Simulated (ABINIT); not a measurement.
# RbCl (Pm-3m): G0W0 in ABINIT against the k mesh

Wanted: the cheapest k mesh that holds the gap of RbCl (Pm-3m).

Calculated with ABINIT 10.8.3; LDA and many-body steps on it, plane waves.

### 1. The structure

Symmetry: Pm-3m, No. 221, cubic system. Conventional cell: a = 3.936 Å, b = 3.936 Å, c = 3.936 Å, α = 90.00°, β = 90.00°, γ = 90.00°. Nearest to Rb lie 8 Cl at 3.41 Å. Cl has 8 Rb at 3.41 Å nearest. Farther neighbours and most contacts between anions are not listed.

As a file:

```cif
data_structure
_symmetry_space_group_name_H-M 'P 1'
_symmetry_Int_Tables_number 1
_cell_length_a 3.9360
_cell_length_b 3.9360
_cell_length_c 3.9360
_cell_angle_alpha 90.000
_cell_angle_beta 90.000
_cell_angle_gamma 90.000
_cell_volume 60.98
loop_
_atom_site_label
_atom_site_type_symbol
_atom_site_fract_x
_atom_site_fract_y
_atom_site_fract_z
_atom_site_occupancy
Rb1 Rb 0.00000 0.00000 0.00000 1
Cl2 Cl 0.50000 0.50000 0.50000 1
```

The cell and positions are those that the Materials Project relaxed with its own functionals (PBE, PBE+U or r2SCAN), kept fixed. This is not the form that RbCl usually takes at ambient conditions.

### 2. Empty states on the mesh, 2×2×2 mesh, 115 bands

This step: ABINIT 10.8.3; DFT, LDA, plane waves, norm-conserving pseudopotentials.

The sums over transitions need many empty states on a uniform mesh; this step solves for them.

run.abi

```
acell 3*1.0 Angstrom
rprim 
  3.935970510000 0.000000000000 0.000000000000
  0.000000000000 3.935970510000 0.000000000000
  0.000000000000 0.000000000000 3.935970510000
ntypat 2
znucl 37 17
natom 2
typat 1 2
xred 
  0.000000000000 0.000000000000 0.000000000000
  0.500000000000 0.500000000000 0.500000000000
pp_dirpath "pseudos"
pseudos "Rb.upf, Cl.upf"
ecut 24
ngkpt 2 2 2
nshiftk 1
shiftk 0 0 0
kptopt 1
chksymbreak 0
irdden 1
istwfk *1
nband 115
prtvol 0
optdriver 6
gwr_task "HDIAGO"
paral_kgb 0
occopt 1
indata_prefix "in"
outdata_prefix "out"
tmpdata_prefix "tmp"
```

Command:

```console
$ OMP_NUM_THREADS=1 mpirun -n 4 abinit run.abi > log
```

Numbers of over 12 decimals in the logs are rounded to 6 here.

What it wrote:

```text
.Version 10.8.3 of ABINIT. v10.8.2 released Aug 2026.

 Symmetries : space group Pm -3 m (#221); Bravais cP (primitive cubic)
[... echo of the input left out ...]
== DATASET  1 ==================================================================
-   mpi_nproc: 4, omp_nthreads: 1 (-1 if OMP is not activated)

--- !DatasetInfo
iteration_state: {dtset: 1, }
dimensions: {natom: 2, nkpt: 4, mband: 115, nsppol: 1, nspinor: 1, nspden: 1, mpw: 2360, }
cutoff_energies: {ecut:  24.0, pawecutdg:  -1.0, }
[...]
Indirect band gap semiconductor
 Fundamental gap:     4.524 (eV)
   VBM:    -0.461 (eV) at k: [ 5.0000E-01,  5.0000E-01,  0.0000E+00]
   CBM:     4.063 (eV) at k: [ 0.0000E+00,  0.0000E+00,  0.0000E+00]
 Direct gap:         4.620 (eV) at k: [ 0.0000E+00,  0.0000E+00,  0.0000E+00]

== END DATASET(S) ==============================================================
================================================================================

 -outvars: echo values of variables after computation  --------
           etotal      0.0000000000E+00
            nband         115
             nkpt           4
          spgroup         221
 [... the other variables as echoed above ...]

 Calculation completed.
```

Run time: 9.9 s. Hardware: 4 MPI ranks of Arm Neoverse V2, shared host; peak memory 1.4 GiB.

This step gave:

- gap: 4.524 eV
- k of the valence top: 0.5, 0.5, 0
- k of the conduction bottom: 0, 0, 0
- least direct gap: 4.620 eV
- k points computed: 4
- lowest point of the top converged band, above the valence top: 73.7614 eV

On this mesh the gap is 4.524 eV.

The density comes from a self-consistent run that is not shown.

### 3. Empty states on the mesh, 1×1×1 mesh, 37 bands

run.abi: that of step 2 with these lines changed.

```diff
@@ -15,3 +15,3 @@
 ecut 24
-ngkpt 2 2 2
+ngkpt 1 1 1
 nshiftk 1
@@ -20,10 +20,10 @@
 chksymbreak 0
+iscf -2
 irdden 1
 istwfk *1
-nband 115
+nband 37
+nbdbuf 4
+tolwfr 1e-09
+nstep 60
 prtvol 0
-optdriver 6
-gwr_task "HDIAGO"
-paral_kgb 0
-occopt 1
 indata_prefix "in"
```

What it wrote:

```text
.Version 10.8.3 of ABINIT. v10.8.2 released Aug 2026.

 Symmetries : space group Pm -3 m (#221); Bravais cP (primitive cubic)
[... echo of the input left out ...]
== DATASET  1 ==================================================================
-   mpi_nproc: 4, omp_nthreads: 1 (-1 if OMP is not activated)
-    --> not optimal distribution: autoparal keyword recommended in input file <--

--- !DatasetInfo
iteration_state: {dtset: 1, }
dimensions: {natom: 2, nkpt: 1, mband: 37, nsppol: 1, nspinor: 1, nspden: 1, mpw: 2325, }
cutoff_energies: {ecut:  24.0, pawecutdg:  -1.0, }
[...]
0.56385    0.56385    0.56385    0.61827    0.61827    0.61827    0.62022    0.62022
   0.62022    0.79812    0.87473    0.95776    0.95776    0.98443    0.98443    1.03566
   1.03566    1.03566    1.22901    1.22927    1.23105

== END DATASET(S) ==============================================================
================================================================================

 -outvars: echo values of variables after computation  --------
            nband          37
             nkpt           1
          spgroup         221
 [... the other variables as echoed above ...]

 Calculation completed.
```

It took 2.9 s on 4 MPI ranks; peak memory 0.07 GiB.

Numbers from this step:

- gap: 4.620 eV
- k of the valence top: 0, 0, 0
- k of the conduction bottom: 0, 0, 0
- least direct gap: 4.620 eV
- k points computed: 1
- lowest point of the top converged band, above the valence top: 28.74 eV

On this mesh the gap is 4.620 eV.

### 4. Empty states on the mesh, 4×4×4 mesh, 37 bands

run.abi: that of step 3 with these lines changed.

```diff
@@ -15,3 +15,3 @@
 ecut 24
-ngkpt 1 1 1
+ngkpt 4 4 4
 nshiftk 1
```

What it wrote:

```text
.Version 10.8.3 of ABINIT. v10.8.2 released Aug 2026.

 Symmetries : space group Pm -3 m (#221); Bravais cP (primitive cubic)
[... echo of the input left out ...]
== DATASET  1 ==================================================================
-   mpi_nproc: 4, omp_nthreads: 1 (-1 if OMP is not activated)

--- !DatasetInfo
iteration_state: {dtset: 1, }
dimensions: {natom: 2, nkpt: 10, mband: 37, nsppol: 1, nspinor: 1, nspden: 1, mpw: 2360, }
cutoff_energies: {ecut:  24.0, pawecutdg:  -1.0, }
[...]
0.56385    0.56385    0.56385    0.61827    0.61827    0.61827    0.62022    0.62022
   0.62022    0.79812    0.87473    0.95776    0.95776    0.98443    0.98443    1.03566
   1.03566    1.03566    1.22901    1.22927    1.23105
 prteigrs : prtvol=0 or 1, do not print more k-points.

== END DATASET(S) ==============================================================
================================================================================

 -outvars: echo values of variables after computation  --------
            nband          37
             nkpt          10
          spgroup         221
 [... the other variables as echoed above ...]

 Calculation completed.
```

Run time: 5.7 s. Hardware: 4 MPI ranks; peak memory 0.26 GiB.

Numbers from this step:

```
gap                                                           : 4.523 eV
k of the valence top                                          : 0.5, 0.5, 0
k of the conduction bottom                                    : 0, 0, 0
least direct gap                                              : 4.620 eV
k points computed                                             : 10
lowest point of the top converged band, above the valence top : 26.78 eV
```

On this mesh the gap is 4.523 eV.

### 5. Screening, 1×1×1 mesh, 33 bands, screening to 106.1 eV

The RPA dielectric matrix is built and inverted for each q.

This step: RPA screening on LDA, plane waves, norm-conserving pseudopotentials.

run.abi: that of step 4 with these lines changed.

```diff
@@ -15,3 +15,3 @@
 ecut 24
-ngkpt 4 4 4
+ngkpt 1 1 1
 nshiftk 1
@@ -20,10 +20,11 @@
 chksymbreak 0
-iscf -2
-irdden 1
 istwfk *1
-nband 37
-nbdbuf 4
-tolwfr 1e-09
-nstep 60
-prtvol 0
+occopt 1
+irdwfk 1
+optdriver 3
+nband 33
+ecuteps 3.9
+inclvkb 2
+awtr 1
+symchi 1
 indata_prefix "in"
```

What it wrote:

```text
.Version 10.8.3 of ABINIT. v10.8.2 released Aug 2026.

 Symmetries : space group Pm -3 m (#221); Bravais cP (primitive cubic)
[... echo of the input left out ...]
== DATASET  1 ==================================================================
-   mpi_nproc: 4, omp_nthreads: 1 (-1 if OMP is not activated)

--- !DatasetInfo
iteration_state: {dtset: 1, }
dimensions: {natom: 2, nkpt: 1, mband: 33, nsppol: 1, nspinor: 1, nspden: 1, mpw: 2325, }
cutoff_energies: {ecut:  24.0, pawecutdg:  -1.0, }
electrons: {nelect:   1.60000000E+01, charge:   0.00000000E+00, occopt:   1.00000000E+00, tsmear:   1.00000000E-02, }

 SCREENING: Calculation of the susceptibility and dielectric matrices

 Based on a program developped by R.W. Godby, V. Olevano, G. Onida, and L. Reining.
 Incorporated in ABINIT by V. Olevano, G.-M. Rignanese, and M. Torrent.
.Using double precision arithmetic ; gwpc =  8

[... cell and pseudopotentials left out ...]
--------------------------------------------------------------------------------

 ==== K-mesh for the wavefunctions ====
 Number of points in the irreducible wedge :     1
[... list of points left out ...]
 Together with 48 symmetry operations and time-reversal symmetry
 yields     1 points in the full Brillouin Zone.

 ==== Q-mesh for the screening function ====
 Number of points in the irreducible wedge :     1
[... list of points left out ...]
 Together with 48 symmetry operations and time-reversal symmetry
 yields     1 points in the full Brillouin Zone.

 setmesh: FFT mesh size selected  =    24x   24x   24
          total number of points  =        13824

 vcoul_init : cutoff-mode = AUXILIARY_FUNCTION
 q-points for optical limit:   1
     1)      0.000010    0.000020    0.000030

- screening: taking advantage of time-reversal symmetry
- Maximum band index for partially occupied states nbvw = 8
- Remaining bands to be divided among processors   nbcw = 25
- Number of bands treated by each node ~6

 Number of electrons calculated from density =   16.0000; Expected =   16.0000
 average of density, n =  0.038884
 r_s =    1.8311
 omega_plasma =   19.0213 [eV]

 calculating chi0 at frequencies [eV] :
  1    0.000000E+00    0.000000E+00
  2    0.000000E+00    1.902127E+01

--------------------------------------------------------------------------------
  q-point number  1        q = ( 0.000000, 0.000000, 0.000000) [r.l.u.]
--------------------------------------------------------------------------------
[... chi0 elements left out ...]
 For q-point:  0.000010 0.000020 0.000030
  dielectric constant =   6.2024
  dielectric constant without local fields =   7.1578

  Average fulfillment of the sum rule on Im[epsilon] for q-point    1 :     43.66  [%]
[... wings left out ...]
== END DATASET(S) ==============================================================
================================================================================

 -outvars: echo values of variables after computation  --------
           etotal      0.0000000000E+00
            nband          33
             nkpt           1
          spgroup         221
 [... the other variables as echoed above ...]

 Calculation completed.
```

Run time: 1.9 s. Hardware: 4 MPI ranks; peak memory 0.08 GiB.

This step gave:

* ε∞ with local fields, on this mesh, along the program's q direction: 6.202
* the same without local fields: 7.158
* plasma frequency: 19.02 eV
* plane waves in the screening matrix: 147

Local fields lower ε∞ by 13 %. On a Γ-centred mesh this coarse the value itself is usually too large, while a short band sum pulls it down.

### 6. 1×1×1

This step: G0W0 on LDA, plane waves, norm-conserving pseudopotentials.

run.abi: that of step 5 with these lines changed.

```diff
@@ -23,8 +23,15 @@
 irdwfk 1
-optdriver 3
+optdriver 4
 nband 33
+gwcalctyp 0
+ecutsigx 24
+symsigma 1
+nkptgw 1
+kptgw 
+  0.0000000000 0.0000000000 0.0000000000
+bdgw 
+  6 11
 ecuteps 3.9
-inclvkb 2
-awtr 1
-symchi 1
+irdscr 1
+ppmodel 1
 indata_prefix "in"
```

What it wrote:

```text
.Version 10.8.3 of ABINIT. v10.8.2 released Aug 2026.

 Symmetries : space group Pm -3 m (#221); Bravais cP (primitive cubic)
[... echo of the input left out ...]
== DATASET  1 ==================================================================
-   mpi_nproc: 4, omp_nthreads: 1 (-1 if OMP is not activated)

--- !DatasetInfo
iteration_state: {dtset: 1, }
dimensions: {natom: 2, nkpt: 1, mband: 33, nsppol: 1, nspinor: 1, nspden: 1, mpw: 2325, }
cutoff_energies: {ecut:  24.0, pawecutdg:  -1.0, }
electrons: {nelect:   1.60000000E+01, charge:   0.00000000E+00, occopt:   1.00000000E+00, tsmear:   1.00000000E-02, }

 SIGMA: Calculation of the GW corrections

 Based on a program developped by R.W. Godby, V. Olevano, G. Onida, and L. Reining.
 Incorporated in ABINIT by V. Olevano, G.-M. Rignanese, and M. Torrent.
.Using double precision arithmetic ; gwpc =  8

[... cell and pseudopotentials left out ...]
--------------------------------------------------------------------------------

 ==== K-mesh for the wavefunctions ====
 Number of points in the irreducible wedge :     1
[... list of points left out ...]
 Together with 48 symmetry operations and time-reversal symmetry
 yields     1 points in the full Brillouin Zone.

 ==== Q-mesh for screening function ====
 Number of points in the irreducible wedge :     1
[... list of points left out ...]
 Together with 48 symmetry operations and time-reversal symmetry
 yields     1 points in the full Brillouin Zone.

 vcoul_init : cutoff-mode = AUXILIARY_FUNCTION
 q-points for optical limit:   1
     1)      0.000010    0.000020    0.000030
 setmesh: FFT mesh size selected  =    36x   36x   36
          total number of points  =        46656

 Number of electrons calculated from density =   16.0000; Expected =   16.0000
 average of density, n =  0.038884
 r_s =    1.8311
 omega_plasma =   19.0213 [eV]

 === KS Band Gaps ===
  >>>> For spin  1
   Minimum direct gap =   4.6201 [eV], located at k-point      :   0.0000  0.0000  0.0000
   Fundamental gap    =   4.6201 [eV], Top of valence bands at :   0.0000  0.0000  0.0000
                                       Bottom of conduction at :   0.0000  0.0000  0.0000
 SIGMA fundamental parameters:
 PLASMON POLE MODEL  1
 number of plane-waves for SigmaX                 2325
 number of plane-waves for SigmaC and W            147
 number of plane-waves for wavefunctions          2325
 number of bands                                    33
 number of independent spin polarizations            1
 number of spinorial components                      1
 number of k-points in IBZ                           1
 number of q-points in IBZ                           1
 number of symmetry operations                      48
 number of k-points in BZ                            1
 number of q-points in BZ                            1
 number of frequencies for dSigma/dE                 9
 frequency step for dSigma/dE [eV]                0.25
 number of omega for Sigma on real axis              0
 max omega for Sigma on real axis  [eV]           0.00
 zcut for avoiding poles [eV]                     0.10

 EPSILON^-1 parameters (SCR file):
 dimension of the eps^-1 matrix on file            147
 dimension of the eps^-1 matrix used               147
 number of plane-waves for wavefunctions          2325
 number of bands                                    33
 number of q-points in IBZ                           1
 number of frequencies                               2
 number of real frequencies                          1
 number of imag frequencies                          1

 matrix elements of self-energy operator (all in [eV])

 Perturbative Calculation

--- !SelfEnergy_ee
iteration_state: {dtset: 1, }
kpoint     : [   0.000,    0.000,    0.000, ]
spin       : 1
KS_gap     :    4.620
QP_gap     :    5.995
Delta_QP_KS:    1.375
data: !SigmaeeData |
     Band     E0 <VxcDFT>   SigX SigC(E0)      Z dSigC/dE  Sig(E)    E-E0       E
        6  -0.557 -14.239 -21.596   5.419   0.739  -0.353 -15.671  -1.432  -1.990
        7  -0.557 -14.239 -21.596   5.419   0.739  -0.353 -15.671  -1.432  -1.990
        8  -0.557 -14.239 -21.596   5.419   0.739  -0.353 -15.671  -1.432  -1.990
        9   4.063  -7.993  -2.758  -5.309   0.776  -0.289  -8.050  -0.057   4.006
       10   5.467  -7.727  -2.455  -5.206   0.779  -0.284  -7.676   0.052   5.519
       11   5.467  -7.727  -2.455  -5.206   0.779  -0.284  -7.676   0.052   5.519

 New Fermi energy :        3.704324E-02 Ha ,    1.007998E+00 eV

 === QP Band Gaps ===
  >>>> For spin  1
   Minimum direct gap =   5.9950 [eV], located at k-point      :   0.0000  0.0000  0.0000
   Fundamental gap    =   5.9950 [eV], Top of valence bands at :   0.0000  0.0000  0.0000
                                       Bottom of conduction at :   0.0000  0.0000  0.0000

== END DATASET(S) ==============================================================
================================================================================

 -outvars: echo values of variables after computation  --------
           etotal      0.0000000000E+00
            nband          33
             nkpt           1
          spgroup         221
 [... the other variables as echoed above ...]

 Calculation completed.
```

It took 1.9 s on 4 MPI ranks; peak memory 0.1 GiB.

This step gave:

```
G0W0 gap on the points computed              : 5.996 eV
starting gap on the mesh                     : 4.620 eV
k of the valence top                         : 0, 0, 0
k of the conduction bottom                   : 0, 0, 0
Z at the valence top                         : 0.739
Z at the conduction bottom                   : 0.776
least direct G0W0 gap on the computed points : 5.996 eV
```

### 7. Screening, 2×2×2 mesh, 33 bands, screening to 106.1 eV

This step: RPA screening on LDA, plane waves, norm-conserving pseudopotentials.

run.abi: that of step 6 with these lines changed.

```diff
@@ -15,3 +15,3 @@
 ecut 24
-ngkpt 1 1 1
+ngkpt 2 2 2
 nshiftk 1
@@ -23,15 +23,8 @@
 irdwfk 1
-optdriver 4
+optdriver 3
 nband 33
-gwcalctyp 0
-ecutsigx 24
-symsigma 1
-nkptgw 1
-kptgw 
-  0.0000000000 0.0000000000 0.0000000000
-bdgw 
-  6 11
 ecuteps 3.9
-irdscr 1
-ppmodel 1
+inclvkb 2
+awtr 1
+symchi 1
 indata_prefix "in"
```

What it wrote:

```text
.Version 10.8.3 of ABINIT. v10.8.2 released Aug 2026.

 Symmetries : space group Pm -3 m (#221); Bravais cP (primitive cubic)
[... echo of the input left out ...]
== DATASET  1 ==================================================================
-   mpi_nproc: 4, omp_nthreads: 1 (-1 if OMP is not activated)

--- !DatasetInfo
iteration_state: {dtset: 1, }
dimensions: {natom: 2, nkpt: 4, mband: 33, nsppol: 1, nspinor: 1, nspden: 1, mpw: 2360, }
cutoff_energies: {ecut:  24.0, pawecutdg:  -1.0, }
electrons: {nelect:   1.60000000E+01, charge:   0.00000000E+00, occopt:   1.00000000E+00, tsmear:   1.00000000E-02, }

 SCREENING: Calculation of the susceptibility and dielectric matrices

 Based on a program developped by R.W. Godby, V. Olevano, G. Onida, and L. Reining.
 Incorporated in ABINIT by V. Olevano, G.-M. Rignanese, and M. Torrent.
.Using double precision arithmetic ; gwpc =  8

[... cell and pseudopotentials left out ...]
--------------------------------------------------------------------------------

 ==== K-mesh for the wavefunctions ====
 Number of points in the irreducible wedge :     4
[... list of points left out ...]
 Together with 48 symmetry operations and time-reversal symmetry
 yields     8 points in the full Brillouin Zone.

 ==== Q-mesh for the screening function ====
 Number of points in the irreducible wedge :     4
[... list of points left out ...]
 Together with 48 symmetry operations and time-reversal symmetry
 yields     8 points in the full Brillouin Zone.

 setmesh: FFT mesh size selected  =    24x   24x   24
          total number of points  =        13824

 vcoul_init : cutoff-mode = AUXILIARY_FUNCTION
 q-points for optical limit:   1
     1)      0.000010    0.000020    0.000030

- screening: taking advantage of time-reversal symmetry
- Maximum band index for partially occupied states nbvw = 8
- Remaining bands to be divided among processors   nbcw = 25
- Number of bands treated by each node ~6

 Number of electrons calculated from density =   16.0000; Expected =   16.0000
 average of density, n =  0.038884
 r_s =    1.8311
 omega_plasma =   19.0213 [eV]

 calculating chi0 at frequencies [eV] :
  1    0.000000E+00    0.000000E+00
  2    0.000000E+00    1.902127E+01

--------------------------------------------------------------------------------
  q-point number  1        q = ( 0.000000, 0.000000, 0.000000) [r.l.u.]
--------------------------------------------------------------------------------
[... chi0 elements left out ...]
 For q-point:  0.000010 0.000020 0.000030
  dielectric constant =   3.1266
  dielectric constant without local fields =   3.6157

  Average fulfillment of the sum rule on Im[epsilon] for q-point    1 :     47.42  [%]
[... wings left out ...]
  q-point number  2        q = ( 0.500000, 0.000000, 0.000000) [r.l.u.]
--------------------------------------------------------------------------------
[... chi0 elements left out ...]
  Average fulfillment of the sum rule on Im[epsilon] for q-point    2 :     63.95  [%]

 [... 2 further q-points ...]
```

Elapsed: 2.2 s, on 4 MPI ranks; peak memory 0.09 GiB; 8.5 s of CPU time.

Numbers from this step:

| Property | Result |
| --- | --- |
| ε∞ with local fields, on this mesh, along the program's q direction | 3.127 |
| the same without local fields | 3.616 |
| plasma frequency | 19.02 eV |
| plane waves in the screening matrix | 147 |

(Part 1 of 2 ends here.)

[Paths, hosts, dates, memory and timing lines, banners, echoed tables and standing remarks are left out of the program output.]

[Logs are printed without paths, hosts, clocks, repeated set-up lines and the standing remarks that a program may print on its own settings, such as how far it seeks lower states.]

[Runs of the session that timed out or met a known fault of the program may be left out.]

[Hosts, paths, dates, database ids (printed as entryN), source tags and the programs' standing remarks are cut or masked in the printed files.]

[G0W0 gaps are taken among the corrected bands and points alone; a level outside them can change the order at an edge.]

[Where the unnamed code stands beside ABINIT at settings called matched, ABINIT's density can come from a denser mesh and the files from another edition; pairs whose starting gaps differed by over 0.03 eV were left out, so agreement reads better than it is.]
